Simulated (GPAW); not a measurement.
# Monolayer T-NbTe2: surface electronic structure

How far below the vacuum do the levels of monolayer T-NbTe2 lie, and where along the normal do they sit? The plain 1×1 cell leaves out the charge-density wave that the real sheet forms. Spin–orbit coupling is left out of the bands unless a step names it.

Calculated with GPAW 26.7.0; DFT, PBEsol, PAW datasets of GPAW, plane waves, scalar-relativistic, in the first sound run; inputs show where later runs differ.

## (1) The starting structure

The structure is trigonal, space group P-3m1 (No. 164). Conventional cell: a = 3.720 Å, b = 3.720 Å, c = 7.148 Å, α = 90.00°, β = 90.00°, γ = 120.00°. Te has 3 Nb at 2.81 Å nearest. Nearest to Nb lie 6 Te at 2.81 Å. Farther neighbours and most contacts between anions are not listed.

As a file:

```cif
data_structure
_symmetry_space_group_name_H-M 'P-3m1'
_symmetry_Int_Tables_number 164
_cell_length_a 3.7205
_cell_length_b 3.7205
_cell_length_c 7.1483
_cell_angle_alpha 90.000
_cell_angle_beta 90.000
_cell_angle_gamma 120.000
_cell_volume 85.69
loop_
_atom_site_label
_atom_site_type_symbol
_atom_site_symmetry_multiplicity
_atom_site_Wyckoff_symbol
_atom_site_fract_x
_atom_site_fract_y
_atom_site_fract_z
_atom_site_occupancy
Te1 Te 2 d 0.33333 0.66667 0.25437 1
Nb1 Nb 1 a 0.00000 0.00000 0.00000 1
```

## (2) The crystal that the slab is cut from

The crystal itself, as given and without relaxation, is the reference for what the surface changes.

run.py reads:

```python
import json
import numpy as np
from ase import Atoms
from ase.parallel import paropen
from gpaw import GPAW, PW, FermiDirac, Mixer, MixerDif, setup_paths

setup_paths.insert(0, '.')
atoms = Atoms(['Te', 'Te', 'Nb'],
              cell=[[3.720464, 0.0, 0.0], [-1.860232, 3.222016, 0.0], [0.0, 0.0, 7.148266]],
              scaled_positions=[[0.333333, 0.666667, 0.254368], [0.666667, 0.333333, 0.745632], [0.0, 0.0, 0.0]],
              pbc=(True, True, True))
params = dict(mode=PW(420),
              xc='PBEsol',
              kpts={'size': (6, 6, 4), 'gamma': True},
              occupations=FermiDirac(0.05),
              nbands=-4,
              maxiter=200,
              txt='gs.txt')
atoms.calc = calc = GPAW(**params)
atoms.get_potential_energy()
ef = calc.get_fermi_level()
nk, ns = len(calc.get_ibz_k_points()), calc.get_number_of_spins()
out = dict(free=atoms.get_potential_energy(force_consistent=True), ef=ef, nel=calc.get_number_of_electrons(), cell=atoms.cell[:], frac=atoms.get_scaled_positions(wrap=False),
           eig=[[calc.get_eigenvalues(k, s) for k in range(nk)] for s in range(ns)], forces=atoms.get_forces(apply_constraint=False))
with paropen('out.json', 'w') as f:
    json.dump(out, f, default=lambda a: a.tolist())
```

Command:

```sh
> gpaw-setup -f PBEsol Te > setup.log
> gpaw-setup -f PBEsol Nb > setup.log
> OMP_NUM_THREADS=1 mpirun -n 4 gpaw python run.py > run.log
```

Numbers of over 12 decimals in the logs are rounded to 6 here.

What it wrote:

```text
__  _  _
 | _ |_)|_||  |
 |__||  | ||/\| - 26.7.0

units:  Angstrom and eV
cores:  4
OpenMP: True

Versions:

Paths:

Git-hashes:

OMP_NUM_THREADS: 1

Environment variables:
  GPAW_CPUPY:          False
  GPAW_DEBUG:          False
  GPAW_MPI_BACKEND:    cgpaw
  GPAW_MPI_OPTIONS:    None
  GPAW_NO_C_EXTENSION: False
  GPAW_NO_GPU_MPI:     False
  GPAW_TRACE:          False
  GPAW_USE_GPUS:       False

Input parameters:
  mode=PW(ecut=420.0),
  kpts=MonkhorstPack(size=(6, 6, 4), gamma=True),
  maxiter=200,
  nbands=-4,
  occupations=Occupations(name='fermi-dirac', width=0.05, fixmagmom=False),
  xc=XC(name='PBEsol')

Diagonalizing LCAO Hamiltonian
Converting LCAO to pw mode

            Te

        Te

       Nb

Atoms  # Å, Bohr magnetons
|   | symbol |         x |        y |        z |    initial magnetic moments |
|---|--------|-----------|----------|----------|-----------------------------|
| 0 |     Te | -0.000002 | 2.148012 | 1.818290 | ( 0.0000,  0.0000,  0.0000) |
| 1 |     Te |  1.860234 | 1.074004 | 5.329976 | ( 0.0000,  0.0000,  0.0000) |
| 2 |     Nb |  0.000000 | 0.000000 | 0.000000 | ( 0.0000,  0.0000,  0.0000) |

Unit cell  # Å
| periodic |         x |        y |        z |  lengths |     angles |
|----------|-----------|----------|----------|----------|------------|
|      yes |  3.720464 | 0.000000 | 0.000000 | 3.720464 |  90.000000 |
|      yes | -1.860232 | 3.222016 | 0.000000 | 3.720464 |  90.000000 |
|      yes |  0.000000 | 0.000000 | 7.148266 | 7.148266 | 120.000003 |

Number of symmetries: 2
Symmetry operations  # r_c * U_cc + t_c -> r_c
|   | kind |            matrix            |
|---|------|------------------------------|
| 0 |  E   |  1, 0, 0,  0, 1, 0,  0, 0, 1 |
| 1 |  i   | -1, 0, 0,  0,-1, 0,  0, 0,-1 |

BZ-sampling:
  Number of BZ points: 144
  Number of IBZ points: 76

  Monkhorst-Pack size: [6, 6, 4]
  Monkhorst-Pack shift: [0.083333, 0.083333, 0.125]

K-points  # in reciprocal-cell coordinates
|     |                                coordinates |     weight |
|-----|--------------------------------------------|------------|
|   0 | (  0.00000000,   0.00000000,   0.00000000) | 0.00694444 |
|   1 | (  0.00000000,   0.00000000,   0.25000000) | 0.01388889 |
|   2 | (  0.00000000,   0.00000000,   0.50000000) | 0.00694444 |
|   3 | (  0.00000000,   0.16666667,  -0.25000000) | 0.01388889 |
|   4 | (  0.00000000,   0.16666667,   0.00000000) | 0.01388889 |
|   5 | (  0.00000000,   0.16666667,   0.25000000) | 0.01388889 |
|   6 | (  0.00000000,   0.16666667,   0.50000000) | 0.01388889 |
|   7 | (  0.00000000,   0.33333333,  -0.25000000) | 0.01388889 |
|   8 | (  0.00000000,   0.33333333,   0.00000000) | 0.01388889 |
|   9 | (  0.00000000,   0.33333333,   0.25000000) | 0.01388889 |
| ... |                                            |            |
|  75 | (  0.50000000,   0.50000000,   0.50000000) | 0.00694444 |

Plane wave coefficients: 1703
Cutoff: 420.0 eV

Spin-components: 1 (collinear spins)
Bands:           16
Projectors:      16
Spin-degeneracy: 2
Datatype:        complex128

  Storage: CPU
  Wave functions: 33_133_568 bytes (8_283_392 per core)
  Projectors: 47_629_504 bytes (11_907_376 per core)

Parallelization:
  kpt:    4
  domain: 1
  band:   1

Density:
  Valence electrons: 25.0
  Components: 1
  Grid points: [18 18 35]
  Charge: 0.0  # |e|

Potential:
  Grid points: [18 18 35]

species:
  Te:
    name:    Tellurium
    Z:       52.0
    valence: 6
    core:    46
    charge:  0.0  # [|e|]
    compensation charges:
      type: gauss
      rc: 0.36  # [Å]
      lmax: 2
    cutoffs:
      filter: 2.09  # [Å]
      core: 3.17  # [Å]
    projectors
    | kind |    occ | energy [eV] | rcut [Å] |
    |------|--------|-------------|----------|
    |   5s |  2.000 |     -15.132 |    1.180 |
    |   5p |  4.000 |      -5.970 |    1.196 |
    |    s |        |      12.080 |    1.180 |
    |    p |        |      21.241 |    1.196 |
    |    d |        |       0.000 |    1.238 |

    Using partial waves for Te as LCAO basis

  Nb:
    name:    Niobium
    Z:       41.0
    valence: 13
    core:    28
    charge:  0.0  # [|e|]
    compensation charges:
      type: gauss
      rc: 0.40  # [Å]
      lmax: 2
    cutoffs:
      filter: 2.35  # [Å]
      core: 1.51  # [Å]
    projectors
    | kind |    occ | energy [eV] | rcut [Å] |
    |------|--------|-------------|----------|
    |   4s |  2.000 |     -58.318 |    1.323 |
    |   5s |  1.000 |      -4.011 |    1.323 |
    |   4p |  6.000 |     -34.497 |    1.323 |
    |   5p |  0.000 |      -1.086 |    1.323 |
    |   4d |  4.000 |      -3.056 |    1.244 |
    |    d |        |      24.155 |    1.244 |

    Using partial waves for Nb as LCAO basis

Reference energy: -473272.429155  # eV

eigensolver:
  PPCG
  Converge bands: occupied
  niter=2

density mixing:
  MSR1-Mixer
  Pratt-step length: 0.05
  Maximum mixing coefficient: 0.75
  Old densities: 10
  SVD Regularization: 0.005
  Good broyden scale: 1.0
  Trust region scale: 1.0
  Backstep threshold: 4.0
  History deletion threshold: 6.0
  Fourier metric: weight=20.0, sigma=0.015

occupation numbers:
  Fermi-Dirac:
    width: 0.0500  # eV

poisson solver:
  ecut: 3360.0  # eV

xc functional:
  name: PBEsol with 2 nearest neighbor stencil

Initialization done in: 1.923 s

convergence criteria:
- Maximum [total energy] change in last 3 cyles: 0.0005 eV / valence electron
- Maximum integral of absolute [dens]ity change: 0.0001 electrons / valence electron
- Maximum integral of absolute [eigenst]ate change: 4e-08 eV^2 / valence electron
maximum number of iterations: 200

SCF iterations
|iter     |     time |      energy | eigst |  dens |
|---------|----------|-------------|-------|-------|
|iter:   1|       0s |  -20.431183 | +0.02 |       |
|iter:   2|       1s |  -20.140565 | -1.69 | -1.04 |
|iter:   3|       2s |  -19.538004 | -0.97 | -1.09 |
|iter:   4|       3s |  -19.500026 | -1.73 | -1.47 |
|iter:   5|       4s |  -19.504122 | -2.36 | -1.82 |
|iter:   6|       5s |  -19.494541c| -2.83 | -2.00 |
|iter:   7|       6s |  -19.494671c| -4.00 | -2.89 |
|iter:   8|       7s |  -19.494632c| -5.25 | -3.33 |
|iter:   9|       8s |  -19.494632c| -6.73 | -4.03c|
|iter:  10|       9s |  -19.494632c| -7.82c| -4.67c|

Converged in 10 steps
SCF loop duration: 10.202 s (1.020 s/step)
Energy contributions relative to reference atoms: (reference = -473272.429155)

Energy contributions:
  Kinetic:           9.173267
  Coulomb:         -14.883249
  Zero:              0.159745
  External:          0.000000
  Xc:              -13.930896
  Entropy:          -0.027000
  Spinorbit:         0.000000
  ----------------------------
  Free energy:     -19.508132
  Extrapolated:    -19.494632

dipole moment: (-6.811182, -11.797311, -26.173154)  # |e|*Ang

Fermi level: 6.811
Eigenvalues  # (at kpt = [0.000, 0.000, 0.000])
| band index |      eig [eV] | occ [0-2] |
|------------|---------------|-----------|
|          0 |       -48.569 |     2.000 |
|        ... |               |           |
|          5 |        -4.601 |     2.000 |
|          6 |         1.393 |     2.000 |
|          7 |         4.596 |     2.000 |
|          8 |         4.596 |     2.000 |
|          9 |         6.109 |     2.000 |
|         10 |         6.331 |     2.000 |
|         11 |         6.788 |     1.226 |
|         12 |         6.788 |     1.226 |
|         13 |         7.723 |     0.000 |
|         14 |         7.723 |     0.000 |
|         15 |        10.279 |     0.000 |

No gap
No difference between direct/indirect transitions

Forces  # eV/Ang
|        x |        y |        z |
|----------|----------|----------|
|  0.00001 | -0.00000 | -0.19753 |  # Te   0
| -0.00001 |  0.00000 |  0.19753 |  # Te   1
|  0.00000 |  0.00000 |  0.00000 |  # Nb   2

Force computation time: 0.070  # s
```

Elapsed: 14 s, on 4 MPI ranks of Arm Neoverse V1, shared host; 56 s of CPU time.

This step gave:

```yaml
free_energy: -19.51 eV
fermi_energy: 6.811 eV
```

[end of part 1 of 5]

[Logs are printed without paths, hosts, clocks, repeated set-up lines and the standing remarks that a program may print on its own settings, such as how far it seeks lower states.]

[Hosts, paths, dates, database ids (printed as entryN), source tags and the programs' standing remarks are cut or masked in the printed files.]

[Maps of the electrostatic potential energy from the unnamed code leave out the sawtooth potential of an applied field or a dipole correction, so their vacuum need not be flat; work functions include it.]
